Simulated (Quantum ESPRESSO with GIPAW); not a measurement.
# CaZnC2O6: from the crystal structure to its NMR spectrum

Wanted: NMR shieldings for each site of CaZnC2O6.

Program: Quantum ESPRESSO with GIPAW 8.0dev (patched build). Level of theory: DFT, PBEsol, plane-wave PAW (pslibrary 1.0.0 recipes), scalar-relativistic, GIPAW; a patched development version of the program. Results are calculated unless marked as measured.

## (1) Starting point

Symmetry: R-3, No. 148, trigonal system. Conventional cell: a = 4.866 Å, b = 4.866 Å, c = 16.332 Å, α = 90.00°, β = 90.00°, γ = 120.00°. Nearest to Zn lie 6 O at 2.13 Å. Nearest to Ca lie 6 O at 2.40 Å. O has 1 C at 1.30 Å and 1 Zn at 2.13 Å and 1 Ca at 2.40 Å nearest. Nearest to C lie 3 O at 1.30 Å. Farther neighbours and most contacts between anions are not listed.

The cell is a computed entry of the Materials Project; it need not be the form that is stable at ambient conditions.

This structure had its atoms relaxed beforehand (DFT, PBEsol, plane-wave PAW (pslibrary 1.0.0 recipes), Quantum ESPRESSO with GIPAW), starting from the database entry, since shieldings follow bond lengths closely.

## (2) The SCF step

The shielding is a linear response of the occupied states, which this run provides. It is converged far beyond what an energy needs, since the response uses the wavefunctions themselves. No empty states are asked for: the response is solved without them. The mesh has a spacing of 0.31 Å⁻¹ at most. The PAW files were made with ld1.x from the pslibrary 1.0.0 recipes, with GIPAW reconstruction switched on.

File scf.in:

```
&control
  calculation = 'scf'
  prefix = 'x'
  outdir = './tmp/'
  pseudo_dir = './'
/
&system
  ibrav = 0
  nat = 10
  ntyp = 4
  ecutwfc = 55
  ecutrho = 330
  nbnd = 33
/
&electrons
  conv_thr = 1.0d-10
  mixing_beta = 0.7
  electron_maxstep = 100
/
ATOMIC_SPECIES
  Zn 65.380 Zn.pbesol-dn-kjpaw_psl.1.0.0-gipaw.UPF
  Ca 40.078 Ca.pbesol-spn-kjpaw_psl.1.0.0-gipaw.UPF
  O 15.999 O.pbesol-n-kjpaw_psl.1.0.0-gipaw.UPF
  C 12.011 C.pbesol-n-kjpaw_psl.1.0.0-gipaw.UPF
CELL_PARAMETERS angstrom
  2.43301496 1.40470184 5.44403926
  -2.43301496 1.40470184 5.44403926
  0.00000000 -2.80940369 5.44403926
ATOMIC_POSITIONS crystal
  Zn 0.50000000 0.50000000 0.50000000
  Ca 0.00000000 -0.00000000 -0.00000000
  O 0.96486349 0.49598122 0.26892920
  O 0.49598122 0.26892920 0.96486349
  O 0.26892920 0.96486349 0.49598122
  O 0.03513651 0.50401878 0.73107080
  O 0.50401878 0.73107080 0.03513651
  O 0.73107080 0.03513651 0.50401878
  C 0.24178294 0.24178294 0.24178294
  C 0.75821706 0.75821706 0.75821706
K_POINTS automatic
  5 5 5 0 0 0
```

Started as:

```console
$ mpirun -np 4 pw.x -nk 4 -in scf.in > scf.out
```

The program printed:

```text
using ibrav=0 with symmetry is DISCOURAGED, use correct ibrav instead

     bravais-lattice index     =            0
     lattice parameter (alat)  =      11.5768  a.u.
     unit-cell volume          =     753.3521 (a.u.)^3
     number of atoms/cell      =           10
     number of atomic types    =            4
     number of electrons       =        66.00
     number of Kohn-Sham states=           33
     kinetic-energy cutoff     =      55.0000  Ry
     charge density cutoff     =     330.0000  Ry
     scf convergence threshold =      1.0E-10
     mixing beta               =       0.7000
     number of iterations used =            8  plain     mixing
     Exchange-correlation= SLA-PW-PSX-PSC
                           (   1   4  10   8   0   0   0)
[...]
Zn               12.00    65.38000     Zn( 1.00)
     Ca               10.00    40.07800     Ca( 1.00)
     O                 6.00    15.99900     O ( 1.00)
     C                 4.00    12.01100     C ( 1.00)

      6 Sym. Ops., with inversion, found
[...]
number of k points=    23
[...]
Dense  grid:    76271 G-vectors     FFT dimensions: (  72,  72,  72)

     Smooth grid:    41551 G-vectors     FFT dimensions: (  60,  60,  60)

     Check: negative core charge=   -0.000006

     Initial potential from superposition of free atoms

     starting charge      65.9918, renormalised to      66.0000
     Starting wfcs are   49 randomized atomic wfcs

     Self-consistent Calculation

     iteration #  1     ecut=    55.00 Ry     beta= 0.70
     Davidson diagonalization with overlap
     ethr =  1.00E-02,  avg # of iterations =  2.0

     total energy              =    -655.27120317 Ry
     estimated scf accuracy    <       1.71918325 Ry

     iteration #  2     ecut=    55.00 Ry     beta= 0.70
     Davidson diagonalization with overlap
     ethr =  2.60E-03,  avg # of iterations =  6.5

     total energy              =    -656.23947856 Ry
     estimated scf accuracy    <       1.24830738 Ry

     iteration #  3     ecut=    55.00 Ry     beta= 0.70
     Davidson diagonalization with overlap
     ethr =  1.89E-03,  avg # of iterations =  2.0

     total energy              =    -656.09380047 Ry
     estimated scf accuracy    <       0.30484271 Ry

[...]
c_bands:  2 eigenvalues not converged
     c_bands:  1 eigenvalues not converged
     c_bands: 13 eigenvalues not converged on the other pools
[...]
total energy              =    -656.42685218 Ry
[...]
iteration # 42     ecut=    55.00 Ry     beta= 0.70
     Davidson diagonalization with overlap
     ethr =  7.32E-13,  avg # of iterations =  3.4

     total energy              =    -656.42685218 Ry
     estimated scf accuracy    <          5.0E-10 Ry

     iteration # 43     ecut=    55.00 Ry     beta= 0.70
     Davidson diagonalization with overlap
     ethr =  7.32E-13,  avg # of iterations =  4.4

     End of self-consistent calculation
     [one-electron energies left out]

!    total energy              =    -656.42685218 Ry
     total all-electron energy =     -6000.855270 Ry
     estimated scf accuracy    <          5.4E-11 Ry

     The total energy is the sum of the following terms:
     one-electron contribution =    -179.56228928 Ry
     hartree contribution      =     135.60301371 Ry
     xc contribution           =    -112.19399807 Ry
     ewald contribution        =    -282.01010251 Ry
     one-center paw contrib.   =    -218.26347603 Ry

     convergence has been achieved in  43 iterations
[...]
JOB DONE.
```

It took 4.1 min on 4 MPI ranks of Arm Neoverse V1, shared host; peak memory 0.8 GiB.

It converged in 43 cycles to an estimated accuracy of 5e-11 Ry, on 23 irreducible k-points.

## (3) Shieldings

The job finds the current that a weak uniform field induces (applied as a long wave, q_gipaw) and the field that this current makes at each nucleus. On atoms with p or d valence electrons much of the paramagnetic part arises close to the nucleus, where the PAW partial waves rebuild the true states. pawproj makes the reconstruction use the PAW data sets' own projectors.

File nmr.in:

```
&inputgipaw
  job = 'nmr'
  prefix = 'x'
  tmp_dir = './tmp/'
  restart_mode = 'from_scratch'
  verbosity = 'low'
  q_gipaw = 0.01
  spline_ps = .true.
  conv_threshold = 1.0d-11
  use_nmr_macroscopic_shape = .false.
  pawproj(1) = .true.
  pawproj(2) = .true.
  pawproj(3) = .true.
  pawproj(4) = .true.
/
```

Started as:

```console
$ mpirun -np 4 gipaw.x -in nmr.in > nmr.out
```

The program printed:

```text
[banner, memory and clock lines left out]
[a note of our patched build left out]

     Parallelizing q-star over 1 images

     IMPORTANT: XC functional enforced from input :
     Exchange-correlation= PBESOL
                           (   1   4  10   8   0   0   0)
     Any further DFT definition will be discarded
     Please, verify this is what you really want

     Check: negative core charge=   -0.000006
[...]
projs nearly linearly dependent: l=0  n1,n2= 1, 2  s=  0.99168239
[...]
WARNING: some symmetry operations do not permute x, y and z, so the susceptibility and the shape term are
     wrong: all shieldings move alike (in wurtzite BN nosym gave 13 and 6 ppm more at 3 and 6 points an axis).
     Run pw.x with nosym, and raise the mesh until the susceptibility stays

     alpha_pv=     76.2520 eV

     spline_ps is .false., expect some extrapolation errors

     q-space interpolation up to    66.00 Rydberg

     GIPAW job: nmr
     NMR macroscopic correction: no
[...]
Computing the magnetic susceptibility     isolve=0    ethr=  0.1000E-10
     Starting from scratch
     k-point #    1 of    23      pool #  1    cpu time:       1.6
[...]
End of magnetic susceptibility calculation

     f-sum rule (1st term):
           -57.1389         -0.0001         -0.0000
             0.0001        -57.1389         -0.0000
             0.0000         -0.0000        -57.1360

     f-sum rule (2nd term):
            -1.3261          0.0001          0.0000
            -0.0001         -1.3261         -0.0000
            -0.0000         -0.0000         -1.3285

     f-sum rule (should be   -58.4628):
           -58.4650          0.0000          0.0000
            -0.0000        -58.4650         -0.0000
             0.0000         -0.0000        -58.4646

[... susceptibilities left out ...]
     Contributions to the NMR chemical shifts: -------------------------------

     Macroscopic shape contribution in ppm:                    0.00
             0.0000          0.0000          0.0000
             0.0000          0.0000          0.0000
             0.0000          0.0000          0.0000

     Core contribution in ppm:

     Atom  1  Zn  pos: (  0.000000 -0.000000  1.332973)  core sigma:        2274.59
     Atom  2  Ca  pos: (  0.000000  0.000000  0.000000)  core sigma:        1264.01
     Atom  3  O   pos: (  0.186216  0.211635  1.537162)  core sigma:         270.50
     Atom  4  O   pos: (  0.090174 -0.267086  1.537162)  core sigma:         270.50
     Atom  5  O   pos: ( -0.276390  0.055450  1.537162)  core sigma:         270.50
     Atom  6  O   pos: ( -0.186216 -0.211635  1.128785)  core sigma:         270.50
     Atom  7  O   pos: ( -0.090174  0.267086  1.128785)  core sigma:         270.50
     Atom  8  O   pos: (  0.276390 -0.055450  1.128785)  core sigma:         270.50
     Atom  9  C   pos: ( -0.000000 -0.000000  0.644580)  core sigma:         199.99
     Atom 10  C   pos: ( -0.000000 -0.000000  2.021366)  core sigma:         199.99

     Bare contribution in ppm:

     Atom  1  Zn  pos: (  0.000000 -0.000000  1.332973)  bare sigma:          38.71
[...]
Atom  2  Ca  pos: (  0.000000  0.000000  0.000000)  bare sigma:         101.68
[...]
Atom  3  O   pos: (  0.186216  0.211635  1.537162)  bare sigma:           7.90
[...]
Atom  4  O   pos: (  0.090174 -0.267086  1.537162)  bare sigma:           7.90
[...]
Atom  5  O   pos: ( -0.276390  0.055450  1.537162)  bare sigma:           7.90
[...]
Atom  6  O   pos: ( -0.186216 -0.211635  1.128785)  bare sigma:           7.90
[...]
Atom  7  O   pos: ( -0.090174  0.267086  1.128785)  bare sigma:           7.90
[...]
Atom  8  O   pos: (  0.276390 -0.055450  1.128785)  bare sigma:           7.90
[...]
Atom  9  C   pos: ( -0.000000 -0.000000  0.644580)  bare sigma:         -84.58
[...]
Atom 10  C   pos: ( -0.000000 -0.000000  2.021366)  bare sigma:         -84.58
[...]
Diamagnetic contribution in ppm:

     Atom  1  Zn  pos: (  0.000000 -0.000000  1.332973)  dia sigma:         215.44
[...]
Atom  2  Ca  pos: (  0.000000  0.000000  0.000000)  dia sigma:          -3.49
[...]
Atom  3  O   pos: (  0.186216  0.211635  1.537162)  dia sigma:          17.76
[...]
Atom  4  O   pos: (  0.090174 -0.267086  1.537162)  dia sigma:          17.76
[...]
Atom  5  O   pos: ( -0.276390  0.055450  1.537162)  dia sigma:          17.76
[...]
Atom  6  O   pos: ( -0.186216 -0.211635  1.128785)  dia sigma:          17.76
[...]
Atom  7  O   pos: ( -0.090174  0.267086  1.128785)  dia sigma:          17.76
[...]
Atom  8  O   pos: (  0.276390 -0.055450  1.128785)  dia sigma:          17.76
[...]
Atom  9  C   pos: ( -0.000000 -0.000000  0.644580)  dia sigma:           4.31
[...]
Atom 10  C   pos: ( -0.000000 -0.000000  2.021366)  dia sigma:           4.31
[...]
Paramagnetic contribution in ppm:

     Atom  1  Zn  pos: (  0.000000 -0.000000  1.332973)  para sigma:         961.11
[...]
Atom  2  Ca  pos: (  0.000000  0.000000  0.000000)  para sigma:        -528.00
[...]
Atom  3  O   pos: (  0.186216  0.211635  1.537162)  para sigma:         -35.40
[...]
Atom  4  O   pos: (  0.090174 -0.267086  1.537162)  para sigma:         -35.40
[...]
Atom  5  O   pos: ( -0.276390  0.055450  1.537162)  para sigma:         -35.40
[...]
Atom  6  O   pos: ( -0.186216 -0.211635  1.128785)  para sigma:         -35.40
[...]
Atom  7  O   pos: ( -0.090174  0.267086  1.128785)  para sigma:         -35.40
[...]
Atom  8  O   pos: (  0.276390 -0.055450  1.128785)  para sigma:         -35.40
[...]
Atom  9  C   pos: ( -0.000000 -0.000000  0.644580)  para sigma:         -97.51
[...]
Atom 10  C   pos: ( -0.000000 -0.000000  2.021366)  para sigma:         -97.51
[...]
Paramagnetic US occ-occ contribution in ppm:

     Atom  1  Zn  pos: (  0.000000 -0.000000  1.332973)  para_oo sigma:          -3.04
[...]
Atom  2  Ca  pos: (  0.000000  0.000000  0.000000)  para_oo sigma:          -1.26
[...]
Atom  3  O   pos: (  0.186216  0.211635  1.537162)  para_oo sigma:          -1.90
[...]
Atom  4  O   pos: (  0.090174 -0.267086  1.537162)  para_oo sigma:          -1.90
[...]
Atom  5  O   pos: ( -0.276390  0.055450  1.537162)  para_oo sigma:          -1.90
[...]
Atom  6  O   pos: ( -0.186216 -0.211635  1.128785)  para_oo sigma:          -1.90
[...]
Atom  7  O   pos: ( -0.090174  0.267086  1.128785)  para_oo sigma:          -1.90
[...]
Atom  8  O   pos: (  0.276390 -0.055450  1.128785)  para_oo sigma:          -1.90
[...]
Atom  9  C   pos: ( -0.000000 -0.000000  0.644580)  para_oo sigma:          -0.61
[...]
Atom 10  C   pos: ( -0.000000 -0.000000  2.021366)  para_oo sigma:          -0.61
[...]
Paramagnetic US L_R Q_R contribution in ppm:

     Atom  1  Zn  pos: (  0.000000 -0.000000  1.332973)  para_lq sigma:       -1716.76
[...]
Atom  2  Ca  pos: (  0.000000  0.000000  0.000000)  para_lq sigma:         270.89
[...]
Atom  3  O   pos: (  0.186216  0.211635  1.537162)  para_lq sigma:        -216.68
[...]
Atom  4  O   pos: (  0.090174 -0.267086  1.537162)  para_lq sigma:        -216.68
[...]
Atom  5  O   pos: ( -0.276390  0.055450  1.537162)  para_lq sigma:        -216.68
[...]
Atom  6  O   pos: ( -0.186216 -0.211635  1.128785)  para_lq sigma:        -216.68
[...]
Atom  7  O   pos: ( -0.090174  0.267086  1.128785)  para_lq sigma:        -216.68
[...]
Atom  8  O   pos: (  0.276390 -0.055450  1.128785)  para_lq sigma:        -216.68
[...]
Atom  9  C   pos: ( -0.000000 -0.000000  0.644580)  para_lq sigma:         -28.54
[...]
Atom 10  C   pos: ( -0.000000 -0.000000  2.021366)  para_lq sigma:         -28.54
[...]
Total NMR chemical shifts in ppm: ---------------------------------------
     (adopting the Simpson convention for anisotropy and asymmetry)-----------

     Atom  1  Zn  pos: (  0.000000 -0.000000  1.332973)  Total sigma:        1770.05
          1779.5639         18.8998          0.0000
           -18.8998       1779.5639         -0.0000
            -0.0000         -0.0000       1751.0151

     Zn      1    anisotropy:    -28.55    eta:    0.0000
[...]
Atom  2  Ca  pos: (  0.000000  0.000000  0.000000)  Total sigma:        1103.84
          1094.4198        -10.8182         -0.0000
            10.8182       1094.4198         -0.0000
             0.0000         -0.0000       1122.6861

     Ca      2    anisotropy:     28.27    eta:    0.0000
[...]
Atom  3  O   pos: (  0.186216  0.211635  1.537162)  Total sigma:          42.17
            30.5461         -4.3005        -11.1128
           -13.6073        -58.7450        -22.9203
           -30.1783          4.0800        154.7172

     O       3    anisotropy:    174.26    eta:    0.7633
[...]
Atom  4  O   pos: (  0.090174 -0.267086  1.537162)  Total sigma:          42.17
[... its tensor is left out ...]
     Atom  5  O   pos: ( -0.276390  0.055450  1.537162)  Total sigma:          42.17
[... its tensor is left out ...]
     Atom  6  O   pos: ( -0.186216 -0.211635  1.128785)  Total sigma:          42.17
[... its tensor is left out ...]
     Atom  7  O   pos: ( -0.090174  0.267086  1.128785)  Total sigma:          42.17
[... its tensor is left out ...]
     Atom  8  O   pos: (  0.276390 -0.055450  1.128785)  Total sigma:          42.17
[... its tensor is left out ...]
     Atom  9  C   pos: ( -0.000000 -0.000000  0.644580)  Total sigma:          -6.94
           -29.6394         -2.4509         -0.0000
             2.4509        -29.6394         -0.0000
             0.0000         -0.0000         38.4512

     C       9    anisotropy:     68.09    eta:    0.0000
[...]
Atom 10  C   pos: ( -0.000000 -0.000000  2.021366)  Total sigma:          -6.94
[... its tensor is left out ...]
```

Run time: 27 min. Hardware: 4 MPI ranks; peak memory 0.54 GiB; 1.8 h of CPU time.

(Part 1 of 2 ends here.)

[Banner, clock, file and message-heading lines were taken out of the pw.x and gipaw.x logs.]

[Logs are printed without paths, hosts, clocks, repeated set-up lines and the standing remarks that a program may print on its own settings, such as how far it seeks lower states.]

[Hosts, paths, dates, database ids (printed as entryN), source tags and the programs' standing remarks are cut or masked in the printed files.]

[Where no reference line passes its bar on scatter, no shift is given, so a measured shift of this compound may stand uncompared.]
